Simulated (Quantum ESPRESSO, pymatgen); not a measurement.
# How much do settings move the PBE cell of BaZrO3?

The experiment: a structure determination of BaZrO3 (Journal of Solid State Chemistry 175 170 2003; from the Crystallography Open Database) gives coordinates of symmetry Pm-3m and, in the standard setting, a = 4.1913 Å; the temperature isn't stated. No second independent entry passed a screen for date, conditions and known doubts. An edge of 4.192 Å at 300 K is reported in arxiv:cond-mat/0602127. The calculations give a static lattice, without the thermal and zero-point expansion that the measured cell holds, so a cell somewhat smaller than measured can be the better one. Before PBE is judged against this, how far do numerical settings move its result?

Method: plane-wave DFT, scalar-relativistic, without spin-orbit coupling; levels PBE, program as each step says, in Quantum ESPRESSO 7.5.

Most raw output is cut from this account.

### Step 1. Starting point

The structure is cubic, space group Pm-3m (No. 221). The conventional cell has a = 4.191 Å, b = 4.191 Å, c = 4.191 Å, α = 90.00°, β = 90.00°, γ = 90.00°. Nearest to Ba lie 12 O at 2.96 Å. Nearest to Zr lie 6 O at 2.10 Å. O has 2 Zr at 2.10 Å and 4 Ba at 2.96 Å nearest. Farther neighbours and most contacts between anions are not listed.

Coordinates:

```cif
data_structure
_symmetry_space_group_name_H-M 'Pm-3m'
_symmetry_Int_Tables_number 221
_cell_length_a 4.1913
_cell_length_b 4.1913
_cell_length_c 4.1913
_cell_angle_alpha 90.000
_cell_angle_beta 90.000
_cell_angle_gamma 90.000
_cell_volume 73.63
loop_
_atom_site_label
_atom_site_type_symbol
_atom_site_symmetry_multiplicity
_atom_site_Wyckoff_symbol
_atom_site_fract_x
_atom_site_fract_y
_atom_site_fract_z
_atom_site_occupancy
Ba1 Ba 1 a 0.00000 0.00000 0.00000 1
Zr1 Zr 1 b 0.50000 0.50000 0.50000 1
O1 O 3 c 0.00000 0.50000 0.50000 1
```

### Step 2. PBE, the base run (Quantum ESPRESSO, GBRV 1.5 ultrasoft)

The work starts with PBE at the base settings of this series. The cutoff is 544 eV.

Contents of pw.in:

```
&control
  calculation = 'vc-relax'
  pseudo_dir = './'
  outdir = './tmp'
  disk_io = 'none'
  tstress = .true.
  tprnfor = .true.
  forc_conv_thr = 3.89e-04
  etot_conv_thr = 1.0e-4
  nstep = 60
/
&system
  ibrav = 0
  nat = 5
  ntyp = 3
  ecutwfc = 40
  ecutrho = 240
  occupations = 'smearing'
  smearing = 'fd'
  degauss = 0.00367
/
&electrons
  conv_thr = 2.5e-08
  mixing_beta = 0.4
  electron_maxstep = 120
/
&ions
/
&cell
  press_conv_thr = 0.15
/
ATOMIC_SPECIES
  Ba 137.327 ba_pbe_v1.uspp.F.UPF
  Zr 91.224 zr_pbe_v1.uspp.F.UPF
  O 15.999 o_pbe_v1.2.uspp.F.UPF
CELL_PARAMETERS angstrom
  4.19134000 0.00000000 0.00000000
  0.00000000 4.19134000 0.00000000
  0.00000000 0.00000000 4.19134000
ATOMIC_POSITIONS crystal
  Ba 0.00000000 0.00000000 0.00000000
  Zr 0.50000000 0.50000000 0.50000000
  O 0.00000000 0.50000000 0.50000000
  O 0.50000000 0.00000000 0.50000000
  O 0.50000000 0.50000000 0.00000000
K_POINTS automatic
  6 6 6 0 0 0
```

Launch:

```sh
$ OMP_NUM_THREADS=1 mpirun -n 8 pw.x -nk 8 -in pw.in > pw.x.log
```

Wall time 29 s (8 MPI ranks of AMD EPYC 7R13 (Zen 3), shared host); peak memory 0.84 GiB; 3.8 min of CPU time.

Relaxation path:

| step | energy less that of the first step (eV) | largest force (eV/Å) | volume (Å³) |
| --- | --- | --- | --- |
| 1 | 0.0000 | 0.0000 | 73.63 |
| 2 | -0.0281 | 0.0000 | 75.36 |
| 3 | -0.0290 | 0.0000 | 75.71 |
| 4 | -0.0290 | 0.0000 | 75.73 |
| 5 | -0.0304 | 0.0000 | 75.73 |

| conventional cell, symmetrised | before | after | change |
| --- | --- | --- | --- |
| a (Å) | 4.191 | 4.231 | +0.9 % |
| b (Å) | 4.191 | 4.231 | +0.9 % |
| c (Å) | 4.191 | 4.231 | +0.9 % |
| volume (Å³/atom) | 14.73 | 15.15 | +2.9 % |

The relaxed structure:

```
Ba Zr O
1.0
     4.23080    0.00000    0.00000
     0.00000    4.23080    0.00000
     0.00000    0.00000    4.23080
Ba Zr O
1 1 3
Cartesian
  0.0000 0.0000 0.0000
  2.1154 2.1154 2.1154
  0.0000 2.1154 2.1154
  2.1154 0.0000 2.1154
  2.1154 2.1154 0.0000
```

Quantum ESPRESSO ends a cell relaxation with one calculation on a basis chosen anew, whose energy isn't comparable with those of the walk. The program keeps the symmetry of the start, so no distortion to lower symmetry was tested.

Conventional cell: a = 4.2308 Å (+0.94 %); volume 15.146 Å³ an atom.

PBE: volume error +2.9 %.

### Step 3. PBE, k-mesh 3×3×3

This run takes the base input with another k-mesh, to see whether the cell has converged in Brillouin-zone sampling.

pw.in, as its differences from that of step 2:

```diff
@@ -46,2 +46,2 @@
 K_POINTS automatic
-  6 6 6 0 0 0
+  3 3 3 0 0 0
```

The job ended after 19 s (8 MPI ranks; peak memory 0.82 GiB).

Conventional cell: a = 4.2323 Å (+0.98 %); volume 15.162 Å³ an atom.

PBE, k-mesh 3×3×3: volume error +3.0 %, against +2.9 % for PBE; the edges move by 0.04 % at most.

### Step 4. PBE, cutoff 735 eV

This run takes the base input with another plane-wave cutoff, for wavefunctions and density alike. Stress converges more slowly with the basis than energy does, so cells feel a low cutoff first.

pw.in, as its differences from that of step 3:

```diff
@@ -15,4 +15,4 @@
   ntyp = 3
-  ecutwfc = 40
-  ecutrho = 240
+  ecutwfc = 54
+  ecutrho = 324
   occupations = 'smearing'
@@ -46,2 +46,2 @@
 K_POINTS automatic
-  3 3 3 0 0 0
+  6 6 6 0 0 0
```

It took 46 s on 8 MPI ranks; peak memory 1 GiB; 6 min of CPU time.

Conventional cell: a = 4.2302 Å (+0.93 %); volume 15.139 Å³ an atom.

PBE, cutoff 735 eV: volume error +2.8 %, against +2.9 % for PBE; the edges move by 0.01 % at most.

### Step 5. PBE, cutoff 408 eV

pw.in, as its differences from that of step 4:

```diff
@@ -15,4 +15,4 @@
   ntyp = 3
-  ecutwfc = 54
-  ecutrho = 324
+  ecutwfc = 30
+  ecutrho = 180
   occupations = 'smearing'
```

Elapsed: 16 s, on 8 MPI ranks; peak memory 0.7 GiB; 2.2 min of CPU time.

Conventional cell: a = 4.1799 Å (-0.27 %); volume 14.606 Å³ an atom.

The last calculation, on a fresh basis, leaves -0.30 GPa. That residue limits the comparison, and a cutoff test may show a larger error.

PBE, cutoff 408 eV: volume error -0.8 %, against +2.9 % for PBE; the edges move by 1.20 % at most.

### Step 6. PBE, k-mesh 8×8×8

pw.in, as its differences from that of step 5:

```diff
@@ -15,4 +15,4 @@
   ntyp = 3
-  ecutwfc = 30
-  ecutrho = 180
+  ecutwfc = 40
+  ecutrho = 240
   occupations = 'smearing'
@@ -46,2 +46,2 @@
 K_POINTS automatic
-  6 6 6 0 0 0
+  8 8 8 0 0 0
```

It took 37 s on 8 MPI ranks; peak memory 0.86 GiB.

Conventional cell: a = 4.2308 Å (+0.94 %); volume 15.146 Å³ an atom.

PBE, k-mesh 8×8×8: volume error +2.9 %, against +2.9 % for PBE; the edges move by 0.00 % at most.

### Step 7. PBE (QE, PseudoDojo)

Quantum ESPRESSO runs PBE again with another set of potentials, PseudoDojo 0.4.1 norm-conserving, and a cutoff of 1143 eV that wasn't tested.

pw.in, as its differences from that of step 6:

```diff
@@ -15,4 +15,4 @@
   ntyp = 3
-  ecutwfc = 40
-  ecutrho = 240
+  ecutwfc = 84
+  ecutrho = 336
   occupations = 'smearing'
@@ -32,5 +32,5 @@
 ATOMIC_SPECIES
-  Ba 137.327 ba_pbe_v1.uspp.F.UPF
-  Zr 91.224 zr_pbe_v1.uspp.F.UPF
-  O 15.999 o_pbe_v1.2.uspp.F.UPF
+  Ba 137.327 Ba.upf
+  Zr 91.224 Zr.upf
+  O 15.999 O.upf
 CELL_PARAMETERS angstrom
@@ -46,2 +46,2 @@
 K_POINTS automatic
-  8 8 8 0 0 0
+  6 6 6 0 0 0
```

Wall time 60 s (8 MPI ranks); peak memory 0.78 GiB; 8 min of CPU time.

Conventional cell: a = 4.2282 Å (+0.88 %); volume 15.118 Å³ an atom.

PBE (QE, PseudoDojo): volume error +2.7 %, against +2.9 % for PBE; the edges move by 0.06 % at most.

### Step 8. All runs together

| run | Δa (%) | ΔV (%) | wall time |
| --- | --- | --- | --- |
| PBE | +0.94 | +2.9 | 29 s |
| PBE, k-mesh 3×3×3 | +0.98 | +3.0 | 19 s |
| PBE, cutoff 735 eV | +0.93 | +2.8 | 46 s |
| PBE, cutoff 408 eV | -0.27 | -0.8 | 16 s |
| PBE, k-mesh 8×8×8 | +0.94 | +2.9 | 37 s |
| PBE (QE, PseudoDojo) | +0.88 | +2.7 | 60 s |

Quantum ESPRESSO times are on 8 MPI ranks of AMD EPYC 7R13 (Zen 3), shared host.

### Step 9. Summary of results

```yaml
measured_volume: 14.726 Å³ an atom
pbe_base_settings: 15.146 Å³ an atom (+2.9 %)
range_over_the_runs_of_the_table: -0.8 to +3.0 %
```

In words: Among the runs of the table, settings and potentials move the PBE volume by 3.7 points at most (PBE, cutoff 408 eV) and single edges by 1.21 %, against a volume error of +2.9 % in the base run. A denser mesh and a higher cutoff move no edge by more than 0.02 %. With other potentials the volume differs by -0.2 points (PBE (QE, PseudoDojo)); their own cutoffs and meshes weren't tested, so this compares set-ups and not programs. Thermal and zero-point motion add to the measured volume, from a few tenths of a percent in stiff or open networks to a few percent in soft salts, soft metals and crystals of the lightest elements. A static lattice lacks it, so the fair target lies below the measured volume, by an amount that wasn't calculated. The series held 10 more runs that this account leaves out, of which 2 used unsound settings on purpose. Their results may lie outside the ranges given here.

[Logs are printed without paths, hosts, clocks, repeated set-up lines and the standing remarks that a program may print on its own settings, such as how far it seeks lower states.]

[Hosts, paths, dates, database ids (printed as entryN), source tags and the programs' standing remarks are cut or masked in the printed files.]

[Quantum ESPRESSO's closing line is left out.]
